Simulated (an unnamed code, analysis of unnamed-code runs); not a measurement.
# B2O3 (Cmc2_1), nudged elastic band: V_O hop (2.4 Å) (q = +2), part 2 of 2

Aim: the barrier of one jump in B2O3 (Cmc2_1) at charge +2: V_O hop (2.4 Å). The model is a cell of 120 host atoms with 1 O taken out; O is the atom that moves.

unnamed code; plane-wave PAW DFT, PBEsol; nudged elastic band between two relaxed defect structures at fixed charge in a uniform background.

So far: Starting point; Relaxation of the start point, charge +2; Relaxation of the end point, charge +2.

**4. Nudged elastic band, charge +2**

3 movable images are laid between the ends on a pair-potential path, which keeps atoms from colliding in the first guess. Each image feels the true force across the path and a spring force along it. The highest image is set to climb to the top of the path.

This step: plane-wave PAW DFT, PBEsol; nudged elastic band between two relaxed defect structures at fixed charge in a uniform background.

File qp2_c120k1s.neb/input.yaml:

```yaml
crystal:
  lattice:
    - [7.82613652, -4.62425029, 0.0]
    - [7.82613652, 4.62425029, 0.0]
    - [0.0, 0.0, 12.40321566]
  atoms:
    - { symbol: B, position: [0.00214702, 0.1625449, 0.18814602] }
    - { symbol: B, position: [0.49727453, 0.33814065, 0.02116758] }
    - { symbol: B, position: [0.16121588, 0.00291975, 0.0222738] }
    - { symbol: B, position: [0.33731557, 0.4980189, 0.18575838] }
    - { symbol: O, position: [0.37558739, 0.12441021, 0.16632588] }
    - { symbol: O, position: [0.12282128, 0.3769355, -0.0012445] }
    - { symbol: O, position: [0.46076622, 0.3310887, 0.13863786] }
    - { symbol: O, position: [0.0393365, 0.16942582, 0.30643958] }
    - { symbol: O, position: [0.32998302, 0.46217361, 0.30493925] }
    - { symbol: O, position: [0.1686734, 0.0393157, 0.1394727] }
    - { symbol: B, position: [0.00349403, 0.16015409, 0.52409682] }
    - { symbol: B, position: [0.4948716, 0.33859646, 0.35205386] }
    - { symbol: B, position: [0.16148168, 0.00385834, 0.35537385] }
    - { symbol: B, position: [0.31634906, 0.4473466, 0.52682133] }
    - { symbol: O, position: [0.38138439, 0.11973043, 0.50115711] }
    - { symbol: O, position: [0.12331559, 0.37672626, 0.3354517] }
    - { symbol: O, position: [0.45727236, 0.32986311, 0.47354887] }
    - { symbol: O, position: [0.03884064, 0.16851716, 0.64078978] }
    - { symbol: O, position: [0.32582056, 0.45748083, 0.63678995] }
    - { symbol: O, position: [0.17056217, 0.04038392, 0.473898] }
    - { symbol: B, position: [0.00164187, 0.16211356, 0.85722212] }
    - { symbol: B, position: [0.50113185, 0.33392533, 0.69111737] }
    - { symbol: B, position: [0.16055483, 0.00262493, 0.69153732] }
    - { symbol: B, position: [0.33805914, 0.49760717, 0.85582279] }
    - { symbol: O, position: [0.37635613, 0.12305046, 0.83196271] }
    - { symbol: O, position: [0.12043503, 0.37798165, 0.66597509] }
    - { symbol: O, position: [0.46062537, 0.32997009, 0.80508918] }
    - { symbol: O, position: [0.03802198, 0.16982425, 0.97328037] }
    - { symbol: O, position: [0.33006959, 0.46150099, 0.97178557] }
    - { symbol: O, position: [0.16851621, 0.03879013, 0.80718508] }
    - { symbol: B, position: [0.00152484, 0.66337858, 0.18700384] }
    - { symbol: B, position: [0.49701721, 0.83862727, 0.0213942] }
    - { symbol: B, position: [0.16128886, 0.50288161, 0.02140011] }
    - { symbol: B, position: [0.33651902, 0.9983911, 0.18700302] }
    - { symbol: O, position: [0.37553975, 0.62438859, 0.16486408] }
    - { symbol: O, position: [0.12312525, 0.87677453, -0.00073221] }
    - { symbol: O, position: [0.46053264, 0.83113183, 0.13868943] }
    - { symbol: O, position: [0.03865927, 0.66986965, 0.30564201] }
    - { symbol: O, position: [0.33003941, 0.9612652, 0.30563771] }
    - { symbol: O, position: [0.16879424, 0.53938726, 0.13869475] }
    - { symbol: B, position: [-0.00307921, 0.66838494, 0.52575404] }
    - { symbol: B, position: [0.49549622, 0.83948751, 0.34988549] }
    - { symbol: B, position: [0.16042031, 0.50438795, 0.34986148] }
    - { symbol: B, position: [0.33150414, 1.00299598, 0.52574721] }
    - { symbol: O, position: [0.12435491, 0.87557005, 0.33675078] }
    - { symbol: O, position: [0.45539234, 0.82831136, 0.47140096] }
    - { symbol: O, position: [0.03639117, 0.67099678, 0.64096119] }
    - { symbol: O, position: [0.32890145, 0.96354572, 0.64095674] }
    - { symbol: O, position: [0.17159059, 0.54447162, 0.47141482] }
    - { symbol: B, position: [0.00094065, 0.6640904, 0.85724313] }
    - { symbol: B, position: [0.49368515, 0.84685842, 0.6933846] }
    - { symbol: B, position: [0.15308043, 0.50620588, 0.69337262] }
    - { symbol: B, position: [0.33581097, 0.99896892, 0.85725109] }
    - { symbol: O, position: [0.37787361, 0.62203044, 0.83021126] }
    - { symbol: O, position: [0.12495048, 0.87495979, 0.66597248] }
    - { symbol: O, position: [0.45974928, 0.83134989, 0.8064247] }
    - { symbol: O, position: [0.03794567, 0.67023954, 0.97297701] }
    - { symbol: O, position: [0.32964915, 0.96195456, 0.97298038] }
    - { symbol: O, position: [0.16856014, 0.54015126, 0.8064254] }
    - { symbol: B, position: [0.50231103, 0.16236214, 0.18721981] }
    - { symbol: B, position: [0.99714179, 0.33809245, 0.02203124] }
    - { symbol: B, position: [0.66180476, 0.00276901, 0.02202498] }
    - { symbol: B, position: [0.83756232, 0.49756805, 0.18721801] }
    - { symbol: O, position: [0.87554131, 0.12436409, 0.16719559] }
    - { symbol: O, position: [0.62293412, 0.37698227, -0.00181536] }
    - { symbol: O, position: [0.96067236, 0.33106126, 0.13943555] }
    - { symbol: O, position: [0.53900296, 0.17026511, 0.3059731] }
    - { symbol: O, position: [0.82965003, 0.46090077, 0.30597668] }
    - { symbol: O, position: [0.6688318, 0.03923218, 0.13942999] }
    - { symbol: B, position: [0.51222322, 0.15077203, 0.52493993] }
    - { symbol: B, position: [0.9963346, 0.33704063, 0.35470419] }
    - { symbol: B, position: [0.66287708, 0.00354957, 0.35471514] }
    - { symbol: B, position: [0.84911433, 0.48769568, 0.52492672] }
    - { symbol: O, position: [0.87851753, 0.1213878, 0.50017118] }
    - { symbol: O, position: [0.62159235, 0.37832806, 0.33825314] }
    - { symbol: O, position: [0.96142533, 0.32816745, 0.47324699] }
    - { symbol: O, position: [0.54275231, 0.16837887, 0.64011343] }
    - { symbol: O, position: [0.83151612, 0.45715847, 0.64010464] }
    - { symbol: O, position: [0.67174705, 0.03845103, 0.47326251] }
    - { symbol: B, position: [0.50218216, 0.16114538, 0.85650282] }
    - { symbol: B, position: [0.99762614, 0.33469113, 0.69173745] }
    - { symbol: B, position: [0.66523208, 0.00227888, 0.69175468] }
    - { symbol: B, position: [0.83875331, 0.49773997, 0.85648697] }
    - { symbol: O, position: [0.87553248, 0.12437913, 0.83259172] }
    - { symbol: O, position: [0.61728236, 0.38261511, 0.66377805] }
    - { symbol: O, position: [0.96135598, 0.33005069, 0.80699042] }
    - { symbol: O, position: [0.53831516, 0.16986272, 0.97245759] }
    - { symbol: O, position: [0.83005473, 0.46161017, 0.97245543] }
    - { symbol: O, position: [0.66987919, 0.0385446, 0.80699743] }
    - { symbol: B, position: [0.5019147, 0.66261362, 0.18575966] }
    - { symbol: B, position: [0.99698017, 0.83868436, 0.02227887] }
    - { symbol: B, position: [0.66178224, 0.50264545, 0.02116744] }
    - { symbol: B, position: [0.83734608, 0.99777129, 0.18815655] }
    - { symbol: O, position: [0.87552504, 0.62428709, 0.16633428] }
    - { symbol: O, position: [0.62293411, 0.87712183, -0.00129013] }
    - { symbol: O, position: [0.96059014, 0.83123275, 0.13946863] }
    - { symbol: O, position: [0.53774336, 0.66993435, 0.30493742] }
    - { symbol: O, position: [0.83048029, 0.96058064, 0.30644591] }
    - { symbol: O, position: [0.66882886, 0.53915471, 0.13863262] }
    - { symbol: B, position: [0.55252304, 0.68357532, 0.52682221] }
    - { symbol: B, position: [0.9961021, 0.83842385, 0.35539099] }
    - { symbol: B, position: [0.6613038, 0.50506485, 0.35205878] }
    - { symbol: B, position: [0.83977008, 0.99641244, 0.52410903] }
    - { symbol: O, position: [0.88018088, 0.6185116, 0.50115805] }
    - { symbol: O, position: [0.62318011, 0.8765782, 0.33548103] }
    - { symbol: O, position: [0.95955366, 0.82933059, 0.4739068] }
    - { symbol: O, position: [0.54240853, 0.67407521, 0.63678208] }
    - { symbol: O, position: [0.83139413, 0.96104475, 0.64079765] }
    - { symbol: O, position: [0.67003191, 0.54266809, 0.47353643] }
    - { symbol: B, position: [0.50229995, 0.66184116, 0.85581934] }
    - { symbol: B, position: [0.99729842, 0.83934854, 0.69154478] }
    - { symbol: B, position: [0.66596773, 0.49877261, 0.69110471] }
    - { symbol: B, position: [0.83780796, 0.99826471, 0.8572235] }
    - { symbol: O, position: [0.87684985, 0.62356317, 0.83194239] }
    - { symbol: O, position: [0.62191885, 0.87948182, 0.66599884] }
    - { symbol: O, position: [0.96112336, 0.83138428, 0.80718831] }
    - { symbol: O, position: [0.53840745, 0.66984098, 0.97178479] }
    - { symbol: O, position: [0.8300844, 0.96187924, 0.9732767] }
    - { symbol: O, position: [0.66992944, 0.53928667, 0.80508203] }
total_charge: 2
basis:
  ecutwfc: 420
  xc_grid: 2
hamiltonian:
  xc: pbesol
kpoints:
  mp_grid: { grid: [1, 1, 1], shift: [0.25, 0.25, 0.25] }
scf:
  occupations: { method: fixed }
  max_iter: 150
output:
  forces: true
neb:
  images: 3
  f_tol: 0.04
  climbing: true
  initial_path: idpp
  max_iterations: 45
  order_check: false
  final_atoms:
    - { symbol: B, position: [0.00139874, 0.16384723, 0.18917275] }
    - { symbol: B, position: [0.49697729, 0.3381841, 0.02108745] }
[... 10 atom lines left out ...]
    - { symbol: B, position: [0.16261494, 0.00591239, 0.35626545] }
[... 6 atom lines left out ...]
    - { symbol: O, position: [0.17103022, 0.04473093, 0.47543716] }
[... 18 atom lines left out ...]
    - { symbol: O, position: [0.33469688, 0.96316581, 0.30548649] }
[... 2 atom lines left out ...]
    - { symbol: B, position: [0.50531448, 0.83934708, 0.3249253] }
[... 1 atom line left out ...]
    - { symbol: B, position: [0.30374794, 1.04365362, 0.53769789] }
[... 1 atom line left out ...]
    - { symbol: O, position: [0.38169191, 0.61788786, 0.50196888] }
[... 1 atom line left out ...]
    - { symbol: O, position: [0.32627462, 0.96504613, 0.63875478] }
[... 48 atom lines left out ...]
    - { symbol: O, position: [0.53612993, 0.67294739, 0.30486439] }
[... 2 atom lines left out ...]
    - { symbol: B, position: [0.52250281, 0.60773474, 0.53984255] }
[... 1 atom line left out ...]
    - { symbol: B, position: [0.66151128, 0.50348538, 0.35530691] }
[... 4 atom lines left out ...]
    - { symbol: O, position: [0.5403705, 0.66870212, 0.64154092] }
[... 1 atom line left out ...]
    - { symbol: O, position: [0.66708091, 0.54668087, 0.47484032] }
[... 9 atom lines left out ...]
    - { symbol: O, position: [0.67037986, 0.53706051, 0.80824343] }
```

On the command line:

```console
$ dft run input.yaml --threads 4 --pin off --max-ram 14131MiB --backend cpu --events-out ev --progress --plain --runs-dir out
```

Wall time 17 min (4 threads of Arm Neoverse V1, shared host); peak memory 5.1 GiB; 51 min of CPU time.

Images along the path:

| image | path (Å) | energy (eV) | O46: x, y, z (Å) |
| --- | --- | --- | --- |
| 0 | 0.000 | 0.0000 | 10.046, 1.724, 5.847 |
| 1 | 0.891 | 1.3424 | 9.325, 1.714, 5.793 |
| 2 | 1.782 | 2.5390 | 8.564, 1.590, 5.955 |
| 3 | 2.363 | 1.9931 | 8.148, 1.369, 6.074 |
| 4 | 2.945 | 0.8430 | 7.823, 1.092, 6.226 |

This step gave:

- free energy: -47269.5477 eV
- barrier forward: 2.539 eV
- barrier backward: 1.696 eV
- end less start: 0.8430 eV
- hop length: 2.343 Å

Track of the atom that was set to move:

| image | x (Å) | y (Å) | z (Å) | nearest neighbour | distance (Å) |
| --- | --- | --- | --- | --- | --- |
| 0 | 10.05 | 1.724 | 5.847 | B | 1.365 |
| 1 | 9.325 | 1.714 | 5.793 | B | 1.32 |
| 2 | 8.564 | 1.59 | 5.955 | B | 1.273 |
| 3 | 8.148 | 1.369 | 6.074 | B | 1.297 |
| 4 | 7.823 | 1.092 | 6.226 | B | 1.324 |

The band met its tolerance of 0.04 eV/Å after 13 iterations, with image 2 on top (the start counts as 0). O46, which moves farthest between the ends, has 2 B at 1.36 to 1.57 Å nearest at the start and 1 B at 1.27 Å at the top. In at least one step between neighbouring images a covalent bond changes partner or an atom goes far. The images sample such a step coarsely, so the top may lie higher.

**5. Outcome**

- barrier forward: 2.54 eV (in doubt, see below)
- barrier backward: 1.70 eV
- end less start: 0.84 eV
- hop length: 2.34 Å
- band iterations, as the log counts them: 13

The top of the band lies 2.54 eV above the start and 1.70 eV above the end. In at least one step between neighbouring images a covalent bond changes partner or an atom goes far. The images sample such a step coarsely, so the top may lie higher. The ends differ by 0.84 eV, so they aren't like places or like states; the smaller barrier is only the way out of the higher one. At the top O46 stands 1.27 Å from its nearest B, 0.09 Å closer than at the start. The order of the top as a saddle was not checked for all atoms, so a bent path could be lower. No image-charge correction is applied; it largely cancels along a path if the charge stays localised alike. Limits: one k-point off the zone centre stands for the whole zone.

[Logs are printed without paths, hosts, clocks, repeated set-up lines and the standing remarks that a program may print on its own settings, such as how far it seeks lower states.]

[Hosts, paths, dates, database ids (printed as entryN), source tags and the programs' standing remarks are cut or masked in the printed files.]
